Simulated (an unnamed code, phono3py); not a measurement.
# Heat carried by phonons in TePb (Fm-3m)

Aim: the lattice thermal conductivity of TePb against temperature, and which phonons carry it.

What experiment has found for this phase:
- thermal conductivity 2.4 W/m/K near room temperature (given in “Ultralow thermal conductivity from transverse acoustic phonon suppression in distorted crystalline \alpha-MgAgSb”, 2020, arxiv:2001.07070)
- thermal conductivity 2.4 W/m/K near room temperature (given in “Ultralow thermal conductivity from transverse acoustic phonon suppression in distorted crystalline α-MgAgSb”, 2020, pmc:7029039)

Calculated with the unnamed code; DFT LDA, scalar-relativistic, plane waves, PAW.

**Measured values to reproduce.**

“Correlated local dipoles in PbTe” (2017, arxiv:1709.02863) reports for PbTe, rocksalt, by single-crystal x-ray diffraction (melt-grown single-crystal fragment, about 42 um across, 125 K): lattice constant a (cubic lattice constant a at 125 K) 6.4397 ± 0.0001 Å.

“Lattice Properties of PbX (X = S, Se, Te): Experimental Studies and ab initio Calculations Including Spin-Orbit Effects” (2008, arxiv:0808.3152) quotes from earlier work for PbTe, rock salt (bulk crystal, 5 K): infrared mode (TO at Gamma) 18 cm⁻¹ [soft, strongly anharmonic mode near a ferroelectric instability].

### Step 1. Set-up

It takes space group Fm-3m (No. 225, cubic). The conventional cell has a = 6.462 Å, b = 6.462 Å, c = 6.462 Å, α = 90.00°, β = 90.00°, γ = 90.00°. Te has 6 Pb at 3.23 Å nearest. Pb has 6 Te at 3.23 Å nearest. Farther neighbours and most contacts between anions are not listed.

Coordinates:

```cif
data_structure
_symmetry_space_group_name_H-M 'P 1'
_symmetry_Int_Tables_number 1
_cell_length_a 4.5693
_cell_length_b 4.5693
_cell_length_c 4.5693
_cell_angle_alpha 60.000
_cell_angle_beta 60.000
_cell_angle_gamma 60.000
_cell_volume 67.46
loop_
_atom_site_label
_atom_site_type_symbol
_atom_site_fract_x
_atom_site_fract_y
_atom_site_fract_z
_atom_site_occupancy
Te1 Te 0.50000 0.50000 0.50000 1
Pb2 Pb 0.00000 0.00000 0.00000 1
```

### Step 2. Probe on a coarse mesh

Before spending time, one coarse run tells the gap and the pressure of the starting cell.

The input, input.yaml:

```yaml
crystal:
  lattice:
    - [0.0, 3.231, 3.231]
    - [3.231, 0.0, 3.231]
    - [3.231, 3.231, 0.0]
  atoms:
    - { symbol: Te, position: [0.5, 0.5, 0.5] }
    - { symbol: Pb, position: [0.0, 0.0, 0.0] }
kpoints:
  mp_grid: { grid: [6, 6, 6] }
hamiltonian:
  xc: lda
scf:
  occupations: { method: gaussian, width: 0.1 }
output:
  forces: true
  stress: true
  eigenvalues: true
```

Started as:

```bash
$ dft run input.yaml --threads 4 --pin off --max-ram 16384MiB --backend cpu --events-out ev --progress --plain --runs-dir out
```

Numbers of over 12 decimals in the logs are rounded to 6 here.

The log of the run:

```text
Engine: dft, aarch64-unknown-linux-gnu
Pseudopotentials: kind: paw
Pseudopotential: Te, paw, valence charge 16, recommended cutoff 420 eV (normal), Te.paw
Pseudopotential: Pb, paw, valence charge 14, recommended cutoff 420 eV (normal), Pb.paw
Functional definition: SPW92
  exchange = slater_x
  correlation = pw_c
Crystal: 2 atoms, lattice volume = 67.459 Å³
Basis set: ecut = 420 eV, 1363 PW (Γ)
Bands: 19, of which v1, the nominal top of the filled ones, is band 15 counted from 1 (14 counted from 0)
Symmetry: 48 space group operations
Space group: Fm-3m (ITA 225), of the structure as read, at distance tolerance 4.1e-5 Å
k-points: 16 of 216
Non-local potential: Te, projectors of the file, l = 0: 2, l = 1: 2, l = 2: 2, l = 3: 2
Non-local potential: Pb, projectors of the file, l = 0: 2, l = 1: 2, l = 2: 2, l = 3: 2
PAW form: soft (Blöchl's): semilocal exchange-correlation on the pseudo side does not see the compensation charge
PAW frozen core: Te, regenerated for the run's functional, and the local potential with it (the file was generated under x = pbe(κ = 0.804, μ = 0.219515), c = pbe(β = 0.066725))
PAW frozen core: Pb, regenerated for the run's functional, and the local potential with it (the file was generated under x = pbe(κ = 0.804, μ = 0.219515), c = pbe(β = 0.066725))
PAW one-centre angular grid: Te, 590 points (default); XC on 64 Gauss nodes
PAW one-centre angular grid: Pb, 590 points (default); XC on 64 Gauss nodes
Initial density: superposition of atomic densities (neutral atoms: chi_scale 0, normalization atom), corrected by the library's trained network
Initial wavefunctions: pseudopotential atomic-orbital guess
Functional: x = slater, c = lda
SCF iter   1: F=—  HF=-18430.260848 eV  |F-HF|=—  |Δ(HF+E_count)|=         —  Δρ=4.29e-3  dr2=7.12e-3  ethr=1.77e-3  ⟨swp⟩=6.4  Hψ=1555  notcnv=0
preconditioner: auto → none  [insulator: Δε(μ)=0.638 eV  Ē_g=14.622 eV  σ=0.100 eV  W_gap=1.00  n_scr=14 (ndim 8)  ℏωp=20.2 eV  f_vac=0.014  D(μ)=0.00/eV (n_scr^D=0)  ε∞_Penn≈2.9]
SCF iter   2: F=—  HF=-18430.256445 eV  |F-HF|=—  |Δ(HF+E_count)|=   4.40e-3  Δρ=1.80e-3  dr2=1.05e-3  ethr=2.37e-5  ⟨swp⟩=2.4  Hψ=653  notcnv=0
SCF iter   3: F=—  HF=-18430.256298 eV  |F-HF|=—  |Δ(HF+E_count)|=   1.47e-4  Δρ=4.61e-4  dr2=2.89e-4  ethr=3.51e-6  ⟨swp⟩=2.0  Hψ=459  notcnv=0
SCF iter   4: F=—  HF=-18430.256212 eV  |F-HF|=—  |Δ(HF+E_count)|=   8.60e-5  Δρ=1.47e-4  dr2=9.35e-6  ethr=9.63e-7  ⟨swp⟩=2.6  Hψ=438  notcnv=0
SCF iter   5: F=—  HF=-18430.256212 eV  |F-HF|=—  |Δ(HF+E_count)|=   8.07e-8  Δρ=2.70e-5  dr2=5.26e-7  ethr=3.12e-8  ⟨swp⟩=2.2  Hψ=538  notcnv=0
SCF iter   6: F=-18430.256212 eV  HF=-18430.256212 eV  |F-HF|=2.87e-9  |Δ(HF+E_count)|=   2.63e-7  Δρ=5.65e-6  dr2=1.40e-8  ethr=3.33e-10  ⟨swp⟩=6.8  Hψ=1568  notcnv=0
SCF 1 converged in 6 iterations: F = -18430.256212 eV  dr2 = 1.40e-8
  greatest PAW one-centre occupation: 0.999 electrons in one spin orbital (limit 2), on the Te atom at site 0 (counted from 0), in its partial waves of l = 2
SCF converged after 6 iterations
Free energy (F): -18430.256212 eV
Harris-Foulkes:  -18430.256212 eV  (|F-HF|=2.87e-9)
Internal energy: -18430.256212 eV  (E = F + TS)
E sigma→0 (E₀):  -18430.256212 eV
Entropy (-TS):   -0.000000 eV (-0.000 meV/atom)
Fermi energy:    8.665903 eV
--- Per-component energies (eV) ---
  E_band       = -325.088997
  E_kinetic    = 469.893347
  E_local      = -2396.483392  (includes V_loc(G=0)·N_el)
  E_nonlocal   = 49.370918
  E_hartree    = 1253.895264
  E_xc         = -343.347817
  E_vxc        = -238.748462  (∫ρ·V_xc dr)
  E_paw        = -14611.266154  (= ΣΔE_a)
  E_vpaw       = -716.911447  (= ΣTr[D̂ρ^β])
  E_aug_tail   = -0.000162  (compensation charges beyond the density's cutoff)
  E_ewald      = -2852.919164
  E_core_change = 0.600948  (= ΣΔE_core)
  E_smearing   = -0.000000  (= −TS)
  E_closure    = -0.000000  (closes the sum)
  Σ components = -18430.256212   (vs F -18430.256212, Δ=0.00e0)
--- Forces (eV/Å), atoms counted from 1 ---
  atom   1  Te     0.00000000    -0.00000000     0.00000000
  atom   2  Pb    -0.00000000     0.00000000     0.00000000
  max |Σ_I F_I| component: 3.48e-29 eV/Å
--- Stress (GPa, compression-positive) ---
       -1.704086       0.000000       0.000000
        0.000000      -1.704086       0.000000
       -0.000000       0.000000      -1.704086
  P = ⅓ Tr σ = -1.7041 GPa (-17.041 kbar)
--- Band table (eV; the first three rows and the last of 16) ---
  k-point 0: bands = [... 11 lower, 2.6170, 7.0241, 7.0241, 7.0241, 12.3500, 12.3500, 12.3500, 14.2035]
  k-point 1: bands = [... 11 lower, 1.9134, 7.0979, 7.0979, 7.3922, 11.1759, 11.4400, 11.4400, 14.0058]
  k-point 2: bands = [... 11 lower, 0.5461, 7.3190, 7.3190, 7.9499, 9.7353, 10.1597, 10.1597, 14.9261]
  k-point 15: bands = [... 11 lower, 0.4422, 4.1931, 5.0167, 7.1012, 11.0900, 12.6732, 14.2728, 14.3140]
```

Run time: 0.56 s. Hardware: 4 threads of Arm Neoverse V1, shared host; peak memory 0.33 GiB; 1.6 s of CPU time.

The column dr2 measures how far the density is from self-consistency, as an energy; F and HF (Harris–Foulkes) agree once it is small.

Numbers from this step:

* pressure: -1.704 GPa
* volume per atom: 33.73 Å³
* gap on the k-mesh: 0.6505 eV

The start is under -1.7 GPa at this level and looks like an insulator or semiconductor on this mesh.

### Step 3. Relaxation

The vibrations must be taken about the equilibrium of this functional, not about the starting cell, so the structure is relaxed.

input.yaml, the sections that differ from step 2:

```yaml
kpoints:
  mp_grid: { grid: [8, 8, 8] }
scf:
  occupations: { method: gaussian, width: 0.02 }
output:
  forces: true
  stress: true
  eigenvalues: true
  write_density: true
  write_potential: true
  elf: true
  volumetric_format: npy
relax:
  adjacent_minimum: "off"
  f_tol: 0.005
  max_steps: 80
  cell: { stress_tol: 0.05 }
# crystal, hamiltonian: as in step 2
```

The log of the run:

```text
[...]
Crystal: 2 atoms, lattice volume = 67.459 Å³
Basis set: ecut = 420 eV, 1363 PW (Γ)
Bands: 19, of which v1, the nominal top of the filled ones, is band 15 counted from 1 (14 counted from 0)
Symmetry: 48 space group operations
[...]
k-points: 29 of 512
[...]
SCF iter   1: F=—  HF=-18430.259918 eV  |F-HF|=—  |Δ(HF+E_count)|=         —  Δρ=4.28e-3  dr2=7.18e-3  ethr=1.77e-3  ⟨swp⟩=6.8  Hψ=2900  notcnv=0
[...]
SCF iter   6: F=-18430.255074 eV  HF=-18430.255074 eV  |F-HF|=1.48e-9  |Δ(HF+E_count)|=   4.34e-7  Δρ=5.73e-6  dr2=1.61e-8  ethr=3.33e-10  ⟨swp⟩=11.2  Hψ=4497  notcnv=0
SCF 1 converged in 6 iterations: F = -18430.255074 eV  dr2 = 1.61e-8
[...]
relax step   1: F+E_penalty+E_count = -18430.25507392 eV  Δ(F+E_penalty+E_count) = +0.000e0 eV  max|allowed force component| = 1.795e-29 eV/Å  Δτ_max = 0.0000 Å  P = -1.708 GPa  Ω = 67.459 Å³  (6 SCF iters, dr2 threshold 1.00e-7 eV, accepted)
Crystal: 2 atoms, lattice volume = 64.072 Å³
Basis set: ecut = 420 eV, 1243 PW (Γ)
[...]
iter 1 solved again at ethr=2.36e-6 eV; its pass at ethr=3.10e-3 eV (dr2=7.09e-4 eV) is discarded
[...]
SCF iter   6: F=-18430.267776 eV  HF=-18430.267776 eV  |F-HF|=3.64e-12  |Δ(HF+E_count)|=  3.38e-10  Δρ=1.88e-7  dr2=1.68e-11  ethr=7.39e-12  ⟨swp⟩=5.9  Hψ=3149  notcnv=0
SCF 2 converged in 6 iterations: F = -18430.267776 eV  dr2 = 1.68e-11
relax step   2: F+E_penalty+E_count = -18430.26777614 eV  Δ(F+E_penalty+E_count) = -1.270e-2 eV  max|allowed force component| = 1.170e-29 eV/Å  Δτ_max = 0.0000 Å  P = +0.677 GPa  Ω = 64.072 Å³  energy of the carried Pulay correction = +5.766e-4 eV  (6 SCF iters, dr2 threshold 2.00e-7 eV, accepted)
Crystal: 2 atoms, lattice volume = 64.998 Å³
[...]
SCF iter   3: F=-18430.269409 eV  HF=-18430.269409 eV  |F-HF|=2.30e-8  |Δ(HF+E_count)|=   9.22e-7  Δρ=1.46e-5  dr2=7.80e-8  ethr=6.67e-10  ⟨swp⟩=9.1  Hψ=4233  notcnv=0
SCF 3 converged in 3 iterations: F = -18430.269409 eV  dr2 = 7.80e-8
relax step   3: F+E_penalty+E_count = -18430.26940921 eV  Δ(F+E_penalty+E_count) = -1.633e-3 eV  max|allowed force component| = 2.087e-30 eV/Å  Δτ_max = 0.0000 Å  P = -0.045 GPa  Ω = 64.998 Å³  energy of the carried Pulay correction = +4.140e-4 eV  (3 SCF iters, dr2 threshold 2.00e-7 eV, accepted)
[...]
SCF iter   6: F=-18430.269012 eV  HF=-18430.269012 eV  |F-HF|=7.28e-12  |Δ(HF+E_count)|=  7.28e-12  Δρ=9.27e-9  dr2=2.71e-14  ethr=1.00e-12  ⟨swp⟩=5.0  Hψ=2448  notcnv=0
SCF 4 converged in 6 iterations: F = -18430.269012 eV  dr2 = 2.71e-14
relax step   4: F+E_penalty+E_count = -18430.26901199 eV  Δ(F+E_penalty+E_count) = +3.972e-4 eV  max|allowed force component| = 6.820e-30 eV/Å  Δτ_max = 0.0000 Å  P = -0.048 GPa  Ω = 64.998 Å³  stress off target by 4.83e-2 GPa  SCF on the basis re-selected at this cell (its energy is not comparable with the rows above)  (6 SCF iters)
basis re-selected at this cell: Δ(F+E_penalty+E_count) = +3.972e-4 eV, ΔP = -0.003 GPa vs the last step (what re-selecting the basis moved, of the pressure what is left beyond the Pulay correction that the steps carried, after the strain that the cell walked since its last selection, with what the two solves' SCF thresholds leave and, on support functions, any second-order correction that the steps lacked; it is no m [...]
SCF converged after 6 iterations
Free energy (F): -18430.269012 eV
[...]
Internal energy: -18430.269012 eV  (E = F + TS)
E sigma→0 (E₀):  -18430.269012 eV
Fermi energy:    9.240290 eV
[...]
--- Stress (GPa, compression-positive) ---
       -0.048272      -0.000000      -0.000000
       -0.000000      -0.048272      -0.000000
       -0.000000      -0.000000      -0.048272
  P = ⅓ Tr σ = -0.0483 GPa (-0.483 kbar)
--- Band table (eV; the first three rows and the last of 29) ---
  k-point 0: bands = [... 11 lower, 3.3158, 7.4838, 7.4838, 7.4838, 12.9954, 12.9954, 12.9954, 14.7262]
  k-point 1: bands = [... 11 lower, 2.8382, 7.5269, 7.5269, 7.7565, 12.1946, 12.3838, 12.3838, 14.5104]
  k-point 2: bands = [... 11 lower, 1.7848, 7.6612, 7.6612, 8.2417, 10.9841, 11.3225, 11.3225, 14.8211]
  k-point 28: bands = [... 11 lower, 0.7504, 4.9109, 4.9109, 8.5622, 10.5154, 14.1512, 14.1512, 15.8469]
--- Relaxed structure (3 steps of the walk, 3 accepted, 1 SCFs on fresh bases) ---
  F+E_penalty+E_count = -18430.26901199 eV   max|allowed force component| = 6.820e-30 eV/Å   (the final SCF, on the basis selected at the relaxed cell)
  cell:  # Å, volume = 64.9980 Å³
    - [0, 3.191220, 3.191220]
    - [3.191220, 0, 3.191220]
    - [3.191220, 3.191220, 0]
  atoms:
    - { symbol: Te, position: [0.5, 0.5, 0.5] }
    - { symbol: Pb, position: [0, 0, 0] }
```

It took 3 s on 4 threads; peak memory 0.38 GiB.

Relaxation path:

| step | energy less that of the first step (eV) | largest force component (eV/Å) | pressure (GPa) | volume (Å³) |
| --- | --- | --- | --- | --- |
| 1 | 0.0000 | 0.0000 | -1.71 | 67.46 |
| 2 | -0.0127 | 0.0000 | 0.68 | 64.07 |
| 3 | -0.0143 | 0.0000 | -0.05 | 65.00 |
| 4* | -0.0139 | 0.0000 | -0.05 | 65.00 |

Relaxation steps marked * repeat the geometry before them on a plane-wave basis chosen anew for their cell, so energy and pressure can jump there.

The run keeps the 48 symmetry operations that it works with, so distortions that break them were not tested.

| conventional cell, symmetrised | before | after | change |
| --- | --- | --- | --- |
| a (Å) | 6.462 | 6.382 | -1.2 % |
| b (Å) | 6.462 | 6.382 | -1.2 % |
| c (Å) | 6.462 | 6.382 | -1.2 % |
| volume (Å³/atom) | 33.73 | 32.50 | -3.6 % |

The relaxed structure:

```cif
data_structure
_symmetry_space_group_name_H-M 'P 1'
_symmetry_Int_Tables_number 1
_cell_length_a 4.5131
_cell_length_b 4.5131
_cell_length_c 4.5131
_cell_angle_alpha 60.000
_cell_angle_beta 60.000
_cell_angle_gamma 60.000
_cell_volume 65.00
loop_
_atom_site_label
_atom_site_type_symbol
_atom_site_fract_x
_atom_site_fract_y
_atom_site_fract_z
_atom_site_occupancy
Te1 Te 0.50000 0.50000 0.50000 1
Pb2 Pb 0.00000 0.00000 0.00000 1
```

This step gave:

```yaml
pressure: -0.04827 GPa
gap_on_the_k_mesh: 0.5721 eV
volume_per_atom: 32.50 Å³
```

Valence density in the ac plane of the conventional cell at fractional y = 0.000, with atoms of Te and Pb within 0.2 Å of it. It is the smooth field of the valence electrons, not physical close to the nuclei.

Ten steps, logarithmic in the rise over the least value, from '0' (0 e/Å³) to '9' (15 e/Å³), each cell a mean:
```
874211369974211368
653111246653111246
331000123332100123
110000011211000011
110000011110000011
221000012221000112
532100134542101234
863211357764211357
985211368875212369
974211368874211369
653111246653111246
332100123331000123
211000011110000011
110000011110000011
221000112221000012
542101234532100134
764211357863211357
875212369985211368
```
Columns run along a (6.4 Å), rows up along c (6.4 Å), edges of the conventional cell, whose origin can differ from the input's. Atoms in or near the plane, at fractional coordinates: Te at (0.50, 0.00), Te at (0.00, 0.50), Pb at (0.00, 0.00), Pb at (0.50, 0.50).

ELF in the ac plane of the conventional cell at fractional y = 0.000, with atoms of Te and Pb within 0.2 Å of it. It is the smooth field of the valence electrons, not physical close to the nuclei.

Ten even steps from '0' (0.01) to '9' (0.62), each cell a mean:
```
026559851027974641
456448975468963564
654326998899842456
443113689987411234
765211245543211467
999621345543224899
789953466665337987
248964552146448962
027974640016559840
027974641026559851
468963564456448975
899842456654326998
987411234443113689
543211467765211245
543224899999621345
665337987789953466
146448962248964552
016559840027974640
```
Columns run along a (6.4 Å), rows up along c (6.4 Å), edges of the conventional cell, whose origin can differ from the input's. Atoms in or near the plane, at fractional coordinates: Te at (0.50, 0.00), Te at (0.00, 0.50), Pb at (0.00, 0.00), Pb at (0.50, 0.50).

Electrostatic potential energy in the ac plane of the conventional cell at fractional y = 0.000, with atoms of Te and Pb within 0.2 Å of it. With pseudopotentials it is smooth inside the atoms' cores, unlike the true potential.

Values in eV, 10 rows by 16 columns, each cell a mean:
```
-26 -30 -10   7   9   2  -5  19  23   5  -5   8   9   0 -25 -29
 -8  -1   7  11  12  10   4  -2  -2   1   8  11  12   9   3  -6
  8   9  11  12  12  12  10   8   8   9  11  12  12  12  10   8
 -3  -3   5  11  11   8  -4 -16 -18 -10   4  10  11   8   0  -4
 31  12  -7   7   9  -2 -29 -25 -21 -31 -14   7   9   0  -1  28
 23   5  -5   8   9   0 -25 -29 -26 -30 -10   7   9   2  -5  19
 -2   1   8  11  12   9   3  -6  -8  -1   7  11  12  10   4  -2
  8   9  11  12  12  12  10   8   8   9  11  12  12  12  10   8
-18 -10   4  10  11   8   0  -4  -3  -3   5  11  11   8  -4 -16
-21 -31 -14   7   9   0  -1  28  31  12  -7   7   9  -2 -29 -25
```
Columns run along a (6.4 Å; values clipped at the 3rd and 97th percentile), rows up along c (6.4 Å), edges of the conventional cell, whose origin can differ from the input's. Atoms in or near the plane, at fractional coordinates: Te at (0.50, 0.00), Te at (0.00, 0.50), Pb at (0.00, 0.00), Pb at (0.50, 0.50).

The relaxation ends with a pressure of -0.05 GPa.

### Step 4. A second relaxation

The relaxation is run once more from where the first one ended, as the script does after a large change of volume or of the gap, with mesh and occupations reviewed.

input.yaml, the sections that differ from step 3:

```yaml
crystal:
  lattice:
    - [0.0, 3.1912201648, 3.1912201648]
    - [3.1912201648, 0.0, 3.1912201648]
    - [3.1912201648, 3.1912201648, 0.0]
  atoms:
    - { symbol: Te, position: [0.5, 0.5, 0.5] }
    - { symbol: Pb, position: [0.0, 0.0, 0.0] }
kpoints:
  mp_grid: { grid: [10, 10, 10] }
output:
  forces: true
  stress: true
  eigenvalues: true
# hamiltonian, scf, relax: as in step 3
```

The log of the run:

```text
[...]
Crystal: 2 atoms, lattice volume = 64.998 Å³
Basis set: ecut = 420 eV, 1243 PW (Γ)
Bands: 19, of which v1, the nominal top of the filled ones, is band 15 counted from 1 (14 counted from 0)
Symmetry: 48 space group operations
[...]
k-points: 47 of 1000
[...]
k-point 46: bands = [... 11 lower, 0.8385, 4.6749, 5.2043, 8.1324, 11.0814, 13.5924, 14.7176, 15.3545]
--- Relaxed structure (2 steps of the walk, 2 accepted, 1 SCFs on fresh bases) ---
[...]
cell:  # Å, volume = 64.8846 Å³
    - [0, 3.189363, 3.189363]
    - [3.189363, 0, 3.189363]
    - [3.189363, 3.189363, 0]
  atoms:
    - { symbol: Te, position: [0.5, 0.5, 0.5] }
    - { symbol: Pb, position: [0, 0, 0] }
[key lines of the parts left out:]
SCF converged after 8 iterations
Free energy (F): -18430.269311 eV
Fermi energy:    9.267858 eV
P = ⅓ Tr σ = 0.0259 GPa (0.259 kbar)
```

Elapsed: 3.2 s, on 4 threads; peak memory 0.4 GiB.

Little changed from the start: no atom moved by 0.005 Å and no cell edge by 0.1 %.

Numbers from this step:

```
pressure          : 0.02585 GPa
gap on the k-mesh : 0.5684 eV
volume per atom   : 32.44 Å³
```

### Step 5. Tight relaxation

The relaxation is repeated with tighter thresholds on force and stress, since phonons are sensitive to what is left; a change of mesh or smearing in the input moves the cell too.

input.yaml, the sections that differ from step 4:

```yaml
crystal:
  lattice:
    - [0.0, 3.1893632673, 3.1893632673]
    - [3.1893632673, 0.0, 3.1893632673]
    - [3.1893632673, 3.1893632673, 0.0]
  atoms:
    - { symbol: Te, position: [0.5, 0.5, 0.5] }
    - { symbol: Pb, position: [0.0, 0.0, 0.0] }
scf:
  occupations: { method: fixed }
relax:
  adjacent_minimum: "off"
  f_tol: 0.001
  max_steps: 60
  cell: { stress_tol: 0.01 }
# kpoints, hamiltonian, output: as in step 4
```

The log of the run:

```text
[...]
Crystal: 2 atoms, lattice volume = 64.885 Å³
Basis set: ecut = 420 eV, 1243 PW (Γ)
Bands: 19, of which v1, the nominal top of the filled ones, is band 15 counted from 1 (14 counted from 0)
Symmetry: 48 space group operations
[...]
k-points: 47 of 1000
[...]
k-point 46: bands = [... 11 lower, 0.8317, 4.6701, 5.1993, 8.1248, 11.0727, 13.5846, 14.7079, 15.3439]
--- Relaxed structure (3 steps of the walk, 3 accepted, 1 SCFs on fresh bases) ---
[...]
cell:  # Å, volume = 64.9190 Å³
    - [0, 3.189925, 3.189925]
    - [3.189925, 0, 3.189925]
    - [3.189925, 3.189925, 0]
  atoms:
    - { symbol: Te, position: [0.5, 0.5, 0.5] }
    - { symbol: Pb, position: [0, 0, 0] }
[key lines of the parts left out:]
SCF converged after 5 iterations
Free energy (F): -18430.269318 eV
Fermi energy:    8.974700 eV
P = ⅓ Tr σ = 0.0001 GPa (0.001 kbar)
```

It took 3.7 s on 4 threads; peak memory 0.4 GiB.

Little changed from the start: no atom moved by 0.005 Å and no cell edge by 0.1 %.

Numbers from this step:

```
pressure          : 7.55e-5 GPa
gap on the k-mesh : 0.5696 eV
volume per atom   : 32.46 Å³
```

The residual pressure is 7.5e-5 GPa, small enough for phonons.

(Continued in part 2 of 3.)

[Logs are printed without paths, hosts, clocks, repeated set-up lines and the standing remarks that a program may print on its own settings, such as how far it seeks lower states.]

[Hosts, paths, dates, database ids (printed as entryN), source tags and the programs' standing remarks are cut or masked in the printed files.]

[A step with changed settings may run another functional than the one named; its input shows which.]
